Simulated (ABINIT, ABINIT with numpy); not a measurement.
```cif
data_c
_symmetry_space_group_name_H-M 'Fd-3m:1'
_symmetry_Int_Tables_number 227
_cell_length_a 3.5586
_cell_length_b 3.5586
_cell_length_c 3.5586
_cell_angle_alpha 90.000
_cell_angle_beta 90.000
_cell_angle_gamma 90.000
_cell_volume 45.06
loop_
_atom_site_label
_atom_site_type_symbol
_atom_site_symmetry_multiplicity
_atom_site_Wyckoff_symbol
_atom_site_fract_x
_atom_site_fract_y
_atom_site_fract_z
_atom_site_occupancy
C1 C 8 b 0.00000 0.50000 0.00000 1
_calc_subject 'Zero-point renormalisation of the gap of C (Diamond) by perturbation theory'
_calc_method 'DFT PBEsol, scalar-relativistic, plane waves, PseudoDojo norm-conserving pseudopotentials'
_calc_program 'ABINIT 10.8.3 and ABINIT with numpy post-processing'
_calc_settings_of_one_run 'cutoff 41 Ha, 8×8×8 k-mesh, fixed occupations'
_calc_cost '12 runs, 5.2 min in all on 8 MPI ranks of Arm Neoverse N1, shared host (the runs of this entry)'
_calc_notes 'The program’s warnings: For k-point number: 1,
 and nkpt*nsppol (29) is not a multiple of nproc spkpt (8)
. Thermal expansion and anharmonic terms are left out, and cutoffs and meshes are modest.'
_calc_kohn_sham_gap '4.06 eV'
_calc_zero_point_shift_of_the_gap_4x4x4_wavevectors '-478 meV on the mass shell, -240 meV linearised'
_calc_zero_point_shift_of_the_gap_8x8x8_wavevectors '-319 meV on the mass shell, -276 meV linearised'
_calc_zero_point_shift_of_the_gap_12x12x12_wavevectors '-322 meV on the mass shell, -288 meV linearised'
_calc_zero_point_shift_of_the_gap_16x16x16_wavevectors '-318 meV on the mass shell, -288 meV linearised'
_calc_shift_at_300_k_densest_mesh '-325 meV'
```

[Launcher and loader lines and one remark on files are left out of these logs.]

[Logs are printed without paths, hosts, clocks, repeated set-up lines and the standing remarks that a program may print on its own settings, such as how far it seeks lower states.]

[Hosts, paths, dates, database ids (printed as entryN), source tags and the programs' standing remarks are cut or masked in the printed files.]
